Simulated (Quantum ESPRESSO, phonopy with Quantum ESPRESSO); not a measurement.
# NaI (Fm-3m): a volume series of phonon spectra, part 6 of 8

Wanted: mode Grüneisen parameters of NaI and a free-energy fit over volumes.

What experiment has found for this phase:
- volume expansion coefficient 135 1e-6/K near room temperature (given in “Descriptors for thermal expansion in solids”, 2017, arXiv:1701.03966)

Quantum ESPRESSO 7.5; DFT LDA, scalar-relativistic, plane waves, GBRV ultrasoft pseudopotentials.

So far. Step 12 (Lattice dynamics at this volume, V/V0 1.02): The time given is that of the 2 pw.x runs on displaced cells behind this step. Step 13 (Ground state at this cell, V/V0 0.98): The run ends at a pressure of 0.44 GPa.

### Step 14. Born charges and dielectric tensor

In a polar crystal the Born charges and ε∞ give the long-range dipole term that a finite supercell misses. They are those of this k-mesh and were not tested on a denser one; where the gap is small they converge slowly, and the LO modes with them.

Contents of ph.in:

```
phonons
&inputph
   prefix = 'x'
   outdir = './tmp'
   fildyn = 'x.dyn'
   tr2_ph = 1.0d-18
   epsil = .true.
/
0.000000000 0.000000000 0.000000000
```

Contents of scf.in:

```
&control
   calculation = 'scf'
   prefix = 'x'
   outdir = './tmp'
   pseudo_dir = './pseudo'
   tprnfor = .true.
   tstress = .true.
/
&system
   ibrav = 0
   nat = 2
   ntyp = 2
   ecutwfc = 45.0
   ecutrho = 270.0
   occupations = 'fixed'
   nbnd = 10
/
&electrons
   conv_thr = 1.0d-12
   mixing_beta = 0.7
   electron_maxstep = 100
/
ATOMIC_SPECIES
 Na     22.9898  Na.upf
 I     126.9045  I.upf
CELL_PARAMETERS angstrom
     0.000000000    3.114746635    3.114746635
     3.114746635    0.000000000    3.114746635
     3.114746635    3.114746635    0.000000000
ATOMIC_POSITIONS crystal
 Na     0.000000000   0.000000000   0.000000000
 I      0.500000000   0.500000000   0.500000000
K_POINTS automatic
 4 4 4 0 0 0
```

Command:

```sh
> OMP_NUM_THREADS=1 mpirun -n 8 ph.x -nk 8 -in ph.in > ph.out
```

Log:

```text
[banner, memory and clock lines left out]
Program PHONON v.7.5

     ./tmp/x.save/

     IMPORTANT: XC functional enforced from input :
     Exchange-correlation= PZ
                           (   1   1   0   0   0   0   0)
     Any further DFT definition will be discarded
     Please, verify this is what you really want

     G-vector sticks info

     Check: negative core charge=   -0.000002
     Reading collected, re-writing distributed wavefunctions in ./tmp/

     Number and degeneracy of irreps per q-point
       N         xq(1)         xq(2)         xq(3)   N irreps
[...]
freq (    1) =      -0.320322 [THz] =     -10.684801 [cm-1]
     freq (    2) =      -0.320322 [THz] =     -10.684801 [cm-1]
     freq (    3) =      -0.320322 [THz] =     -10.684801 [cm-1]
     freq (    4) =       4.058973 [THz] =     135.392776 [cm-1]
     freq (    5) =       4.058973 [THz] =     135.392776 [cm-1]
     freq (    6) =       4.058973 [THz] =     135.392776 [cm-1]
 **************************************************************************

     Mode symmetry, O_h (m-3m)  point group:

     freq (   1-   3) =        -10.7  [cm-1]   --> T_1u G_15  G_4- I
     freq (   4-   6) =        135.4  [cm-1]   --> T_1u G_15  G_4- I
```

The job ended after 82 s (8 MPI ranks of Intel Xeon at 2.50GHz (Skylake/Cascade Lake), shared host).

The Born charges sum to zero within 0.15 e; the rest is removed before use. Acoustic frequencies in this log differ from zero by the error of the sum rule, which ph.x does not impose.

### Step 15. A displaced supercell

One atom (for the harmonic constants) or a pair of atoms (for the cubic ones) is moved by a few hundredths of an ångström; the forces on all atoms give a column of force constants. The threshold is tight because the forces are small.

System of this step: NaI. The structure is orthorhombic, space group Imm2 (No. 44). The conventional cell has a = 8.810 Å, b = 12.459 Å, c = 8.810 Å, α = 90.00°, β = 90.00°, γ = 90.00°. Na has 6 I at 3.10 to 3.13 Å nearest. Na has 6 I at 3.11 Å nearest. Nearest to Na lie 6 I at 3.11 Å. Nearest to I lie 6 Na at 3.11 Å. Farther neighbours and most contacts between anions are not listed.

Contents of disp-00001.in:

```
&control
   calculation = 'scf'
   prefix = 'x'
   outdir = './tmp'
   pseudo_dir = './pseudo'
   tprnfor = .true.
   disk_io = 'none'
/
&system
   ibrav = 0
   nat = 16
   ntyp = 2
   ecutwfc = 45.0
   ecutrho = 270.0
   occupations = 'fixed'
   nbnd = 66
/
&electrons
   conv_thr = 1.0d-11
   mixing_beta = 0.7
   electron_maxstep = 100
/
ATOMIC_SPECIES
 Na     22.9898  Na.upf
 I     126.9045  I.upf
CELL_PARAMETERS angstrom
     0.000000000    6.229493270    6.229493270
     6.229493270    0.000000000    6.229493270
     6.229493270    6.229493270    0.000000000
ATOMIC_POSITIONS crystal
 Na     0.002270190   0.000000000   0.000000000
 Na     0.500000000   0.000000000   0.000000000
 Na     0.000000000   0.500000000   0.000000000
 Na     0.500000000   0.500000000   0.000000000
 Na     0.000000000   0.000000000   0.500000000
 Na     0.500000000   0.000000000   0.500000000
 Na     0.000000000   0.500000000   0.500000000
 Na     0.500000000   0.500000000   0.500000000
 I      0.250000000   0.250000000   0.250000000
 I      0.750000000   0.250000000   0.250000000
 I      0.250000000   0.750000000   0.250000000
 I      0.750000000   0.750000000   0.250000000
 I      0.250000000   0.250000000   0.750000000
 I      0.750000000   0.250000000   0.750000000
 I      0.250000000   0.750000000   0.750000000
 I      0.750000000   0.750000000   0.750000000
K_POINTS automatic
 3 3 3 0 0 0
```

Command:

```sh
> OMP_NUM_THREADS=1 mpirun -n 4 pw.x -nk 4 -in disp-00001.in > disp-00001.out
```

Log:

```text
[banner, memory and clock lines left out]
Program PWSCF v.7.5

     Message from routine setup:
     using ibrav=0 with symmetry is DISCOURAGED, use correct ibrav instead

     G-vector sticks info

     bravais-lattice index     =            0
     lattice parameter (alat)  =      16.6482  a.u.
     unit-cell volume          =    3262.7572 (a.u.)^3
     number of atoms/cell      =           16
     number of atomic types    =            2
     number of electrons       =       128.00
[...]
atom    1 type  1   force =    -0.00000000   -0.00092570   -0.00092570
     atom    2 type  1   force =     0.00000000    0.00014898    0.00014898
     atom    3 type  1   force =     0.00013222   -0.00000530    0.00001673
[...]
atom   15 type  2   force =     0.00000213   -0.00000548   -0.00000548
     atom   16 type  2   force =     0.00000008   -0.00000284   -0.00000284

     Total force =     0.001574     Total SCF correction =     0.000003
     Message from routine punch:
     Nothing written, as per user request (disk_io='none')
[key lines of the parts left out:]
!    total energy              =   -1280.08268004 Ry
convergence has been achieved in  11 iterations
```

Wall time 4.5 min (4 MPI ranks); 17 min of CPU time.

### Step 16. Lattice dynamics at this volume, V/V0 0.98

This step: DFT LDA, scalar-relativistic, plane waves, GBRV ultrasoft pseudopotentials (phonopy with Quantum ESPRESSO 4.10.0 / 7.5).

Elapsed: 4.6 min, on 8 threads.

No mode is imaginary beyond numerical noise along the path. The highest zone-centre mode (no LO–TO term) moved by +5.2 % for a volume change of -2.0 %.

The time given is that of the 2 pw.x runs on displaced cells behind this step.

### Step 17. Ground state at this cell, V/V0 1.04

A tight ground state at this cell gives the energy of this member; its pressure is the stress at this cutoff, which can carry an offset from the finite basis.

This step: DFT LDA, scalar-relativistic, plane waves, GBRV ultrasoft pseudopotentials (Quantum ESPRESSO 7.5).

System of this step: NaI. The structure is cubic, space group Fm-3m (No. 225). Conventional cell: a = 6.354 Å, b = 6.354 Å, c = 6.354 Å, α = 90.00°, β = 90.00°, γ = 90.00°. Nearest to Na lie 6 I at 3.18 Å. Nearest to I lie 6 Na at 3.18 Å. Farther neighbours and most contacts between anions are not listed.

Edit scf.in of step 14 so:

```diff
@@ -26,5 +26,5 @@
 CELL_PARAMETERS angstrom
-     0.000000000    3.114746635    3.114746635
-     3.114746635    0.000000000    3.114746635
-     3.114746635    3.114746635    0.000000000
+     0.000000000    3.177058024    3.177058024
+     3.177058024    0.000000000    3.177058024
+     3.177058024    3.177058024    0.000000000
 ATOMIC_POSITIONS crystal
```

Command:

```sh
> OMP_NUM_THREADS=1 mpirun -n 8 pw.x -nk 8 -in scf.in > scf.out
```

Log:

```text
[banner, memory and clock lines left out]
Program PWSCF v.7.5

     Message from routine setup:
     using ibrav=0 with symmetry is DISCOURAGED, use correct ibrav instead

     G-vector sticks info

     bravais-lattice index     =            0
     lattice parameter (alat)  =       8.4906  a.u.
     unit-cell volume          =     432.8147 (a.u.)^3
     number of atoms/cell      =            2
     number of atomic types    =            2
     number of electrons       =        16.00
[...]
atom    2 type  2   force =     0.00000000   -0.00000000    0.00000000

     Total force =     0.000000     Total SCF correction =     0.000000

     Computing stress (Cartesian axis) and pressure

          total   stress  (Ry/bohr**3)                   (kbar)     P=       -7.47
  -0.00005078  -0.00000000  -0.00000000           -7.47       -0.00       -0.00
  -0.00000000  -0.00005078  -0.00000000           -0.00       -7.47       -0.00
  -0.00000000  -0.00000000  -0.00005078           -0.00       -0.00       -7.47

     XML data file, charge density, pseudopotentials, collected wavefunctions
[key lines of the parts left out:]
!    total energy              =    -160.00934976 Ry
convergence has been achieved in  10 iterations
```

The job ended after 6.1 s (8 MPI ranks; 44 s of CPU time).

The run ends at a pressure of -0.75 GPa.

### Step 18. Zone-centre response

In a polar crystal the Born charges and ε∞ give the long-range dipole term that a finite supercell misses. They are those of this k-mesh and were not tested on a denser one; where the gap is small they converge slowly, and the LO modes with them.

ph.in is that of step 14.

scf.in is that of step 17.

Command:

```sh
> OMP_NUM_THREADS=1 mpirun -n 8 ph.x -nk 8 -in ph.in > ph.out
```

Log:

```text
[banner, memory and clock lines left out]
Program PHONON v.7.5

     ./tmp/x.save/

     IMPORTANT: XC functional enforced from input :
     Exchange-correlation= PZ
                           (   1   1   0   0   0   0   0)
     Any further DFT definition will be discarded
     Please, verify this is what you really want

     G-vector sticks info

     Check: negative core charge=   -0.000002
     Reading collected, re-writing distributed wavefunctions in ./tmp/

     Number and degeneracy of irreps per q-point
       N         xq(1)         xq(2)         xq(3)   N irreps
[...]
freq (    1) =      -0.204037 [THz] =      -6.805941 [cm-1]
     freq (    2) =      -0.204037 [THz] =      -6.805941 [cm-1]
     freq (    3) =      -0.204037 [THz] =      -6.805941 [cm-1]
     freq (    4) =       3.484735 [THz] =     116.238254 [cm-1]
     freq (    5) =       3.484735 [THz] =     116.238254 [cm-1]
     freq (    6) =       3.484735 [THz] =     116.238254 [cm-1]
 **************************************************************************

     Mode symmetry, O_h (m-3m)  point group:

     freq (   1-   3) =         -6.8  [cm-1]   --> T_1u G_15  G_4- I
     freq (   4-   6) =        116.2  [cm-1]   --> T_1u G_15  G_4- I
```

Wall time 83 s (8 MPI ranks); 11 min of CPU time.

ε∞:

```
3.85 0.00 0.00
0.00 3.85 0.00
0.00 0.00 3.85
```

The Born charges sum to zero within 0.13 e; the rest is removed before use. Acoustic frequencies in this log differ from zero by the error of the sum rule, which ph.x does not impose.

### Step 19. A displaced supercell

One atom (for the harmonic constants) or a pair of atoms (for the cubic ones) is moved by a few hundredths of an ångström; the forces on all atoms give a column of force constants. The threshold is tight because the forces are small.

System of this step: NaI. Symmetry: Imm2, No. 44, orthorhombic system. Conventional cell: a = 8.986 Å, b = 12.708 Å, c = 8.986 Å, α = 90.00°, β = 90.00°, γ = 90.00°. Nearest to Na lie 6 I at 3.16 to 3.19 Å. Nearest to Na lie 6 I at 3.18 Å. Na has 6 I at 3.18 Å nearest. I has 6 Na at 3.18 Å nearest. Farther neighbours and most contacts between anions are not listed.

Edit disp-00001.in of step 15 so:

```diff
@@ -26,7 +26,7 @@
 CELL_PARAMETERS angstrom
-     0.000000000    6.229493270    6.229493270
-     6.229493270    0.000000000    6.229493270
-     6.229493270    6.229493270    0.000000000
+     0.000000000    6.354116047    6.354116047
+     6.354116047    0.000000000    6.354116047
+     6.354116047    6.354116047    0.000000000
 ATOMIC_POSITIONS crystal
- Na     0.002270190   0.000000000   0.000000000
+ Na     0.002225665   0.000000000   0.000000000
  Na     0.500000000   0.000000000   0.000000000
```

Command:

```sh
> OMP_NUM_THREADS=1 mpirun -n 4 pw.x -nk 4 -in disp-00001.in > disp-00001.out
```

Log:

```text
[banner, memory and clock lines left out]
Program PWSCF v.7.5

     Message from routine setup:
     using ibrav=0 with symmetry is DISCOURAGED, use correct ibrav instead

     G-vector sticks info

     bravais-lattice index     =            0
     lattice parameter (alat)  =      16.9812  a.u.
     unit-cell volume          =    3462.5179 (a.u.)^3
     number of atoms/cell      =           16
     number of atomic types    =            2
     number of electrons       =       128.00
[...]
atom    1 type  1   force =     0.00000000   -0.00072784   -0.00072784
     atom    2 type  1   force =     0.00000000    0.00014459    0.00014459
     atom    3 type  1   force =     0.00012913   -0.00000485    0.00001547
[...]
atom   15 type  2   force =     0.00000138    0.00000516    0.00000516
     atom   16 type  2   force =     0.00000011   -0.00000325   -0.00000325

     Total force =     0.001229     Total SCF correction =     0.000004
     Message from routine punch:
     Nothing written, as per user request (disk_io='none')
[key lines of the parts left out:]
!    total energy              =   -1280.07953857 Ry
convergence has been achieved in  11 iterations
```

Wall time 5.2 min (4 MPI ranks); 21 min of CPU time.

### Step 20. Phonons, V/V0 1.04

This step: DFT LDA, scalar-relativistic, plane waves, GBRV ultrasoft pseudopotentials (phonopy with Quantum ESPRESSO 4.10.0 / 7.5).

Run time: 5.2 min. Hardware: 8 threads; 41 min of CPU time.

Phonopy, LO-TO term from ph.x's tensors. Phonon branches along the path, in cm⁻¹:

```
    point  branch 1  branch 2  branch 3  branch 4  branch 5  branch 6
        Γ         0         0         0       117       117       173
  halfway        29        29        66       125       125       148
        X        37        37        57       121       121       127
  halfway        39        45        56       120       124       128
        U        43        52        59       116       130       133
jump to K        43        52        59       116       130       133
  halfway        33        46        62       108       129       164
        Γ         0         0         0       117       117       173
  halfway        37        37        53       116       116       172
        L        51        51        76       114       114       172
  halfway        49        51        68       114       122       154
        W        48        48        60       121       129       129
  halfway        41        50        54       121       124       129
        X        37        37        57       121       121       127
```

The phonon branches as a text plot (rows in cm⁻¹):

```
    169 |****                    ********************
    162 |                       *                    *
    155 |    *                **                      *
    148 |     **            **                         *
    140 |       **         *                            *
    133 |         *      *******                         *
    126 |    *************      ***                    **********
    119 |****      ********        **********       *** *********
    112 |                  ***   ****        ***********
    104 |                     ***
     97 |
     90 |
     83 |
     76 |                                       *****
     68 |     *****        *****               *     ***
     61 |          **     *     *            **         ****
     54 |    *       ****** **** **         *    ******     *****
     47 |              ** ****  *              **   ***********
     40 |  **      *******    ** ****      ****              ****
     32 |     *****             *        ***
     25 |    *                   ****
     18 | ***                      ***  ***
     11 | *                          *  *
      4 |*                            **
         Γ           X  U|K            Γ         L        W     X
```

No mode is imaginary beyond numerical noise along the path. The highest zone-centre mode (no LO–TO term) moved by -10.0 % for a volume change of +4.0 %.

The time given is that of the 2 pw.x runs on displaced cells behind this step.

### Step 21. Ground state at this cell, V/V0 1.06

A tight ground state at this cell gives the energy of this member; its pressure is the stress at this cutoff, which can carry an offset from the finite basis.

This step: DFT LDA, scalar-relativistic, plane waves, GBRV ultrasoft pseudopotentials (Quantum ESPRESSO 7.5).

System of this step: NaI. The structure is cubic, space group Fm-3m (No. 225). Conventional cell: a = 6.395 Å, b = 6.395 Å, c = 6.395 Å, α = 90.00°, β = 90.00°, γ = 90.00°. Na has 6 I at 3.20 Å nearest. Nearest to I lie 6 Na at 3.20 Å. Farther neighbours and most contacts between anions are not listed.

Edit scf.in of step 18 so:

```diff
@@ -26,5 +26,5 @@
 CELL_PARAMETERS angstrom
-     0.000000000    3.177058024    3.177058024
-     3.177058024    0.000000000    3.177058024
-     3.177058024    3.177058024    0.000000000
+     0.000000000    3.197294607    3.197294607
+     3.197294607    0.000000000    3.197294607
+     3.197294607    3.197294607    0.000000000
 ATOMIC_POSITIONS crystal
```

Command:

```sh
> OMP_NUM_THREADS=1 mpirun -n 8 pw.x -nk 8 -in scf.in > scf.out
```

Log:

```text
[banner, memory and clock lines left out]
Program PWSCF v.7.5

     Message from routine setup:
     using ibrav=0 with symmetry is DISCOURAGED, use correct ibrav instead

     G-vector sticks info

     bravais-lattice index     =            0
     lattice parameter (alat)  =       8.5447  a.u.
     unit-cell volume          =     441.1381 (a.u.)^3
     number of atoms/cell      =            2
     number of atomic types    =            2
     number of electrons       =        16.00
[...]
atom    2 type  2   force =     0.00000000   -0.00000000    0.00000000

     Total force =     0.000000     Total SCF correction =     0.000000

     Computing stress (Cartesian axis) and pressure

          total   stress  (Ry/bohr**3)                   (kbar)     P=      -10.59
  -0.00007201   0.00000000   0.00000000          -10.59        0.00        0.00
   0.00000000  -0.00007201   0.00000000            0.00      -10.59        0.00
   0.00000000   0.00000000  -0.00007201            0.00        0.00      -10.59

     XML data file, charge density, pseudopotentials, collected wavefunctions
[key lines of the parts left out:]
!    total energy              =    -160.00885253 Ry
convergence has been achieved in   9 iterations
```

Run time: 6.4 s. Hardware: 8 MPI ranks; 45 s of CPU time.

The run ends at a pressure of -1.06 GPa.

### Step 22. Zone-centre response

In a polar crystal the Born charges and ε∞ give the long-range dipole term that a finite supercell misses. They are those of this k-mesh and were not tested on a denser one; where the gap is small they converge slowly, and the LO modes with them.

ph.in is that of step 18.

scf.in is that of step 21.

Command:

```sh
> OMP_NUM_THREADS=1 mpirun -n 8 ph.x -nk 8 -in ph.in > ph.out
```

Log:

```text
[banner, memory and clock lines left out]
Program PHONON v.7.5

     ./tmp/x.save/

     IMPORTANT: XC functional enforced from input :
     Exchange-correlation= PZ
                           (   1   1   0   0   0   0   0)
     Any further DFT definition will be discarded
     Please, verify this is what you really want

     G-vector sticks info

     Check: negative core charge=   -0.000002
     Reading collected, re-writing distributed wavefunctions in ./tmp/

     Number and degeneracy of irreps per q-point
       N         xq(1)         xq(2)         xq(3)   N irreps
[...]
freq (    1) =      -0.219372 [THz] =      -7.317452 [cm-1]
     freq (    2) =      -0.219372 [THz] =      -7.317452 [cm-1]
     freq (    3) =      -0.219372 [THz] =      -7.317452 [cm-1]
     freq (    4) =       3.302485 [THz] =     110.159053 [cm-1]
     freq (    5) =       3.302485 [THz] =     110.159053 [cm-1]
     freq (    6) =       3.302485 [THz] =     110.159053 [cm-1]
 **************************************************************************

     Mode symmetry, O_h (m-3m)  point group:

     freq (   1-   3) =         -7.3  [cm-1]   --> T_1u G_15  G_4- I
     freq (   4-   6) =        110.2  [cm-1]   --> T_1u G_15  G_4- I
```

The job ended after 86 s (8 MPI ranks; 11 min of CPU time).

ε∞:

```
3.81 0.00 0.00
0.00 3.81 0.00
0.00 0.00 3.81
```

The Born charges sum to zero within 0.12 e; the rest is removed before use. Acoustic frequencies in this log differ from zero by the error of the sum rule, which ph.x does not impose.

[end of part 6 of 8]

[Logs are printed without paths, hosts, clocks, repeated set-up lines and the standing remarks that a program may print on its own settings, such as how far it seeks lower states.]

[Hosts, paths, dates, database ids (printed as entryN), source tags and the programs' standing remarks are cut or masked in the printed files.]

[A step with changed settings may run another functional than the one named; its input shows which.]

[Of the runs on displaced cells, only some may be shown.]
